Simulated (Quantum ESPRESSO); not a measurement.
# Simulated XPS, UPS and emission spectra of TiCo, part 5 of 15

Aim: the valence spectrum of TiCo from He I to hard X-rays, and which orbitals make each feature.

Quantum ESPRESSO 7.5; DFT, PBEsol, plane waves, ultrasoft GBRV pseudopotentials, scalar-relativistic (the session's first sound run).

So far. Step 4 (Projected DOS and spectra): At the Fermi level the DOS is 2.15 states/eV a cell, and on the broadened curves Co 3d holds 44 % of the total there. Step 5 (The base run: bands): Of the bands kept, 5 cross the Fermi level on this path, both spins counted.

### 6. With LDA: self-consistent run

This step: DFT, LDA, plane waves, ultrasoft GBRV pseudopotentials, scalar-relativistic (Quantum ESPRESSO 7.5).

The run is repeated with LDA on the same cell, to see how much the levels hang on the functional.

scf.in

```
&control
  calculation = 'scf'
  prefix = 'pes'
  outdir = './tmp'
  pseudo_dir = './pp'
  tprnfor = .true.
  tstress = .true.
/
&system
  ibrav = 0
  nat = 2
  ntyp = 2
  ecutwfc = 40.0
  ecutrho = 200.0
  occupations = 'smearing'
  nbnd = 24
  smearing = 'fd'
  degauss = 0.00367
  nspin = 2
  starting_magnetization(1) = 0.118
  starting_magnetization(2) = 0.083
/
&electrons
  conv_thr = 1.2e-08
  mixing_beta = 0.3
  electron_maxstep = 120
/
ATOMIC_SPECIES
Co 58.9332 co_lda_v1.2.uspp.F.UPF
Ti 47.8670 ti_lda_v1.4.uspp.F.UPF
CELL_PARAMETERS angstrom
 2.986110990 0.000000000 0.000000000
 0.000000000 2.986110990 0.000000000
 0.000000000 0.000000000 2.986110990
ATOMIC_POSITIONS crystal
Co 0.500000000 0.500000000 0.500000000
Ti 0.000000000 0.000000000 0.000000000
K_POINTS automatic
14 14 14 0 0 0
```

Run with:

```
$ OMP_NUM_THREADS=1 mpirun -n 4 pw.x -nk 4 -in scf.in > scf.out
```

Output:

```text
[banner, memory and clock lines left out]
Program PWSCF v.7.5 starts

          URL

     Message from routine setup:
     using ibrav=0 with symmetry is DISCOURAGED, use correct ibrav instead

     G-vector sticks info

     bravais-lattice index     =            0
     lattice parameter (alat)  =       5.6429  a.u.
     unit-cell volume          =     179.6861 (a.u.)^3
     number of atoms/cell      =            2
     number of atomic types    =            2
     number of electrons       =        29.00
     number of Kohn-Sham states=           24
     kinetic-energy cutoff     =      40.0000  Ry
     charge density cutoff     =     200.0000  Ry
     scf convergence threshold =      1.2E-08
     mixing beta               =       0.3000
     number of iterations used =            8  plain     mixing
     Exchange-correlation=  SLA  PZ   NOGX NOGC
                           (   1   1   0   0   0   0   0)

     celldm(1)=   5.642932  celldm(2)=   0.000000  celldm(3)=   0.000000
     celldm(4)=   0.000000  celldm(5)=   0.000000  celldm(6)=   0.000000

     crystal axes: (cart. coord. in units of alat)
               a(1) = (   1.000000   0.000000   0.000000 )
               a(2) = (   0.000000   1.000000   0.000000 )
               a(3) = (   0.000000   0.000000   1.000000 )

     reciprocal axes: (cart. coord. in units 2 pi/alat)
               b(1) = (  1.000000  0.000000  0.000000 )
               b(2) = (  0.000000  1.000000  0.000000 )
               b(3) = (  0.000000  0.000000  1.000000 )

     PseudoPot. # 1 for Co read from file:
     ./pp/co_lda_v1.2.uspp.F.UPF
     Pseudo is Ultrasoft + core correction, Zval = 17.0
     Generated by new atomic code, or converted to UPF format
     Using radial grid of  863 points,  6 beta functions with:
                l(1) =   0
                l(2) =   0
                l(3) =   1
                l(4) =   1
                l(5) =   2
                l(6) =   2
     Q(r) pseudized with  8 coefficients,  rinner =    1.200   1.200   1.200
                                                       1.200   1.200

     PseudoPot. # 2 for Ti read from file:
     ./pp/ti_lda_v1.4.uspp.F.UPF
     Pseudo is Ultrasoft + core correction, Zval = 12.0
     Generated by new atomic code, or converted to UPF format
     Using radial grid of  851 points,  6 beta functions with:
                l(1) =   0
                l(2) =   0
                l(3) =   1
                l(4) =   1
                l(5) =   2
                l(6) =   2
     Q(r) pseudized with  6 coefficients,  rinner =    1.000   1.000   1.000
                                                       1.000   1.000

     atomic species   valence    mass     pseudopotential
     Co               17.00    58.93320     Co( 1.00)
     Ti               12.00    47.86700     Ti( 1.00)

     Starting magnetic structure
     atomic species   magnetization
     Co              0.118
     Ti              0.083

     48 Sym. Ops., with inversion, found

   Cartesian axes

     site n.     atom                  positions (alat units)
         1        Co     tau(   1) = (   0.5000000   0.5000000   0.5000000  )
         2        Ti     tau(   2) = (   0.0000000   0.0000000   0.0000000  )

     number of k points=   120  Fermi-Dirac smearing, width (Ry)=  0.0037

     Number of k-points >= 100: set verbosity='high' to print them.

     Dense  grid:     8601 G-vectors     FFT dimensions: (  25,  25,  25)

     Smooth grid:     6187 G-vectors     FFT dimensions: (  24,  24,  24)

     Check: negative core charge=   -0.000039
     Generating pointlists ...
     new r_m :   0.3572 (alat units)  2.0159 (a.u.) for type    1
     new r_m :   0.3572 (alat units)  2.0159 (a.u.) for type    2

     Initial potential from superposition of free atoms

     starting charge      27.0000, renormalised to      29.0000

     negative rho (up, down):  1.165E-03 9.865E-04
     Starting wfcs are   23 randomized atomic wfcs +    1 random wfcs

     per-process dynamical memory:    32.0 Mb

     Self-consistent Calculation

     iteration #  1     ecut=    40.00 Ry     beta= 0.30
     Davidson diagonalization with overlap
     ethr =  1.00E-02,  avg # of iterations =  4.2

     negative rho (up, down):  2.764E-04 3.319E-04

     total energy              =    -402.81269587 Ry
     estimated scf accuracy    <      42.24295406 Ry

     total magnetization       =     0.55 Bohr mag/cell
     absolute magnetization    =     0.56 Bohr mag/cell

     iteration #  2     ecut=    40.00 Ry     beta= 0.30
     Davidson diagonalization with overlap
     ethr =  1.00E-02,  avg # of iterations =  3.0

     negative rho (up, down):  4.849E-04 5.291E-04

     total energy              =    -418.40710203 Ry
     estimated scf accuracy    <      26.32503714 Ry

     total magnetization       =     0.24 Bohr mag/cell
     absolute magnetization    =     0.26 Bohr mag/cell

     iteration #  3     ecut=    40.00 Ry     beta= 0.30
     Davidson diagonalization with overlap
     ethr =  1.00E-02,  avg # of iterations =  2.0

     negative rho (up, down):  5.647E-04 6.066E-04

     total energy              =    -418.48116545 Ry
     estimated scf accuracy    <       8.35260264 Ry

     total magnetization       =     0.22 Bohr mag/cell
     absolute magnetization    =     0.22 Bohr mag/cell

     iteration #  4     ecut=    40.00 Ry     beta= 0.30
     Davidson diagonalization with overlap
     ethr =  1.00E-02,  avg # of iterations =  1.0

     negative rho (up, down):  5.874E-04 6.295E-04

     total energy              =    -418.53457838 Ry
     estimated scf accuracy    <       4.93669742 Ry

     total magnetization       =     0.23 Bohr mag/cell
     absolute magnetization    =     0.23 Bohr mag/cell

     iteration #  5     ecut=    40.00 Ry     beta= 0.30
     Davidson diagonalization with overlap
     ethr =  1.00E-02,  avg # of iterations =  1.0

     negative rho (up, down):  1.180E-03 1.214E-03

     total energy              =    -416.17123975 Ry
     estimated scf accuracy    <       5.06258004 Ry

     total magnetization       =     0.22 Bohr mag/cell
     absolute magnetization    =     0.22 Bohr mag/cell

     iteration #  6     ecut=    40.00 Ry     beta= 0.30
     Davidson diagonalization with overlap
     ethr =  1.00E-02,  avg # of iterations =  2.2

     negative rho (up, down):  1.384E-03 1.419E-03

     total energy              =    -423.19160681 Ry
     estimated scf accuracy    <      46.90250656 Ry

     total magnetization       =     0.11 Bohr mag/cell
[...]
Davidson diagonalization with overlap
     ethr =  3.99E-04,  avg # of iterations =  2.4

     negative rho (up, down):  6.657E-04 7.526E-04

     total energy              =    -418.34598608 Ry
     estimated scf accuracy    <       2.69256010 Ry

     total magnetization       =     0.08 Bohr mag/cell
     absolute magnetization    =     0.11 Bohr mag/cell

     iteration # 11     ecut=    40.00 Ry     beta= 0.30
     Davidson diagonalization with overlap
     ethr =  3.99E-04,  avg # of iterations =  2.0

     negative rho (up, down):  5.815E-04 6.531E-04

     total energy              =    -418.47538415 Ry
     estimated scf accuracy    <       5.81464703 Ry

     total magnetization       =     0.04 Bohr mag/cell
     absolute magnetization    =     0.05 Bohr mag/cell

     iteration # 12     ecut=    40.00 Ry     beta= 0.30
     Davidson diagonalization with overlap
     ethr =  3.99E-04,  avg # of iterations =  1.1

     negative rho (up, down):  4.061E-04 4.545E-04

     total energy              =    -418.64450887 Ry
     estimated scf accuracy    <       5.84508871 Ry

     total magnetization       =     0.04 Bohr mag/cell
     absolute magnetization    =     0.04 Bohr mag/cell

     iteration # 13     ecut=    40.00 Ry     beta= 0.30
     Davidson diagonalization with overlap
     ethr =  3.99E-04,  avg # of iterations =  1.9

     negative rho (up, down):  3.638E-04 3.960E-04

     total energy              =    -418.14912087 Ry
     estimated scf accuracy    <       6.20279774 Ry

     total magnetization       =     0.02 Bohr mag/cell
     absolute magnetization    =     0.02 Bohr mag/cell

     iteration # 14     ecut=    40.00 Ry     beta= 0.30
     Davidson diagonalization with overlap
     ethr =  3.99E-04,  avg # of iterations =  2.0

     negative rho (up, down):  3.351E-04 3.524E-04

     total energy              =    -417.93808682 Ry
     estimated scf accuracy    <       3.95967914 Ry

     total magnetization       =     0.01 Bohr mag/cell
     absolute magnetization    =     0.01 Bohr mag/cell

     iteration # 15     ecut=    40.00 Ry     beta= 0.30
     Davidson diagonalization with overlap
     ethr =  3.99E-04,  avg # of iterations =  1.5

     negative rho (up, down):  4.412E-04 4.763E-04

     total energy              =    -417.84809633 Ry
     estimated scf accuracy    <       2.46912288 Ry

     total magnetization       =     0.00 Bohr mag/cell
     absolute magnetization    =     0.01 Bohr mag/cell

     iteration # 16     ecut=    40.00 Ry     beta= 0.30
     Davidson diagonalization with overlap
     ethr =  3.99E-04,  avg # of iterations =  1.1

[...]
total energy              =    -417.78020910 Ry
     estimated scf accuracy    <       2.14932801 Ry

     total magnetization       =     0.01 Bohr mag/cell
     absolute magnetization    =     0.03 Bohr mag/cell

[...]
total energy              =    -417.63760812 Ry
[...]
iteration # 34     ecut=    40.00 Ry     beta= 0.30
     Davidson diagonalization with overlap
     ethr =  1.28E-07,  avg # of iterations =  2.1

[...]
total energy              =    -417.63760869 Ry
     estimated scf accuracy    <       0.00001271 Ry

     total magnetization       =     0.13 Bohr mag/cell
     absolute magnetization    =     0.14 Bohr mag/cell

     iteration # 35     ecut=    40.00 Ry     beta= 0.30
     Davidson diagonalization with overlap
     ethr =  4.38E-08,  avg # of iterations =  2.8

[...]
total energy              =    -417.63781302 Ry
     estimated scf accuracy    <       0.00003305 Ry

     total magnetization       =     0.03 Bohr mag/cell
     absolute magnetization    =     0.03 Bohr mag/cell

     iteration # 36     ecut=    40.00 Ry     beta= 0.30
     Davidson diagonalization with overlap
     ethr =  4.38E-08,  avg # of iterations =  1.9

     negative rho (up, down):  7.815E-04 7.899E-04

     total energy              =    -417.63775530 Ry
     estimated scf accuracy    <       0.00001992 Ry

     total magnetization       =     0.06 Bohr mag/cell
     absolute magnetization    =     0.06 Bohr mag/cell

     iteration # 37     ecut=    40.00 Ry     beta= 0.30
     Davidson diagonalization with overlap
     ethr =  4.38E-08,  avg # of iterations =  2.0

     negative rho (up, down):  7.859E-04 7.886E-04

     total energy              =    -417.63783078 Ry
     estimated scf accuracy    <       0.00000098 Ry

     total magnetization       =     0.00 Bohr mag/cell
     absolute magnetization    =     0.01 Bohr mag/cell

     iteration # 38     ecut=    40.00 Ry     beta= 0.30
     Davidson diagonalization with overlap
     ethr =  3.39E-09,  avg # of iterations =  2.0

     negative rho (up, down):  7.865E-04 7.888E-04

     total energy              =    -417.63782853 Ry
     estimated scf accuracy    <       0.00000359 Ry

     total magnetization       =     0.01 Bohr mag/cell
     absolute magnetization    =     0.02 Bohr mag/cell

     iteration # 39     ecut=    40.00 Ry     beta= 0.30
     Davidson diagonalization with overlap
     ethr =  3.39E-09,  avg # of iterations =  2.0

     negative rho (up, down):  7.869E-04 7.875E-04

     total energy              =    -417.63783412 Ry
     estimated scf accuracy    <       0.00000029 Ry

     total magnetization       =    -0.01 Bohr mag/cell
     absolute magnetization    =     0.01 Bohr mag/cell

     iteration # 40     ecut=    40.00 Ry     beta= 0.30
     Davidson diagonalization with overlap
     ethr =  9.92E-10,  avg # of iterations =  2.1

     negative rho (up, down):  7.872E-04 7.874E-04

     total energy              =    -417.63783648 Ry
     estimated scf accuracy    <       0.00000029 Ry

     total magnetization       =     0.01 Bohr mag/cell
     absolute magnetization    =     0.01 Bohr mag/cell

     iteration # 41     ecut=    40.00 Ry     beta= 0.30
     Davidson diagonalization with overlap
     ethr =  9.92E-10,  avg # of iterations =  2.0

     negative rho (up, down):  7.873E-04 7.874E-04

     Magnetic moment per site  (integrated on atomic sphere of radius R)
     atom   1 (R=0.357)  charge= 15.8896  magn= -0.0002
     atom   2 (R=0.357)  charge= 10.0108  magn=  0.0000

     End of self-consistent calculation

     Number of k-points >= 100: set verbosity='high' to print the bands.

     the Fermi energy is    16.1708 ev

!    total energy              =    -417.63783727 Ry
     estimated scf accuracy    <       0.00000001 Ry
     smearing contrib. (-TS)   =      -0.00183096 Ry
     internal energy E=F+TS    =    -417.63600631 Ry

     The total energy is F=E-TS. E is the sum of the following terms:
     one-electron contribution =    -213.04626165 Ry
     hartree contribution      =     121.17253381 Ry
     xc contribution           =     -50.06522972 Ry
     ewald contribution        =    -275.69704875 Ry

     total magnetization       =    -0.00 Bohr mag/cell
     absolute magnetization    =     0.00 Bohr mag/cell

     convergence has been achieved in  41 iterations

     negative rho (up, down):  7.873E-04 7.874E-04

     Forces acting on atoms (cartesian axes, Ry/au):

     atom    1 type  1   force =     0.00000000    0.00000000    0.00000000
     atom    2 type  2   force =     0.00000000    0.00000000    0.00000000

     Total force =     0.000000     Total SCF correction =     0.000000

     Computing stress (Cartesian axis) and pressure

     negative rho (up, down):  7.873E-04 7.874E-04
          total   stress  (Ry/bohr**3)                   (kbar)     P=     -154.64
  -0.00105121   0.00000000   0.00000000         -154.64        0.00        0.00
   0.00000000  -0.00105121   0.00000000            0.00     -154.64        0.00
   0.00000000   0.00000000  -0.00105121            0.00        0.00     -154.64

     XML data file, charge density, pseudopotentials, collected wavefunctions

                                        0.00s GPU  (    6857 calls)
```

It took 61 s on 4 MPI ranks of Arm Neoverse V1, shared host.

Numbers from this step:

```
free energy  : -5682.2523 eV
Fermi energy : 16.17 eV
pressure     : -15.46 GPa
```

The run ends at a pressure of -15.46 GPa.

(Continued in part 6 of 15.)

[Logs are printed without paths, hosts, clocks, repeated set-up lines and the standing remarks that a program may print on its own settings, such as how far it seeks lower states.]

[Hosts, paths, dates, database ids (printed as entryN), source tags and the programs' standing remarks are cut or masked in the printed files.]

[Maps of the electrostatic potential energy from the unnamed code leave out the sawtooth potential of an applied field or a dipole correction, so their vacuum need not be flat; work functions include it.]

[Peak lists hold at most the 14 tallest peaks of each spectrum; further lines can be left out.]
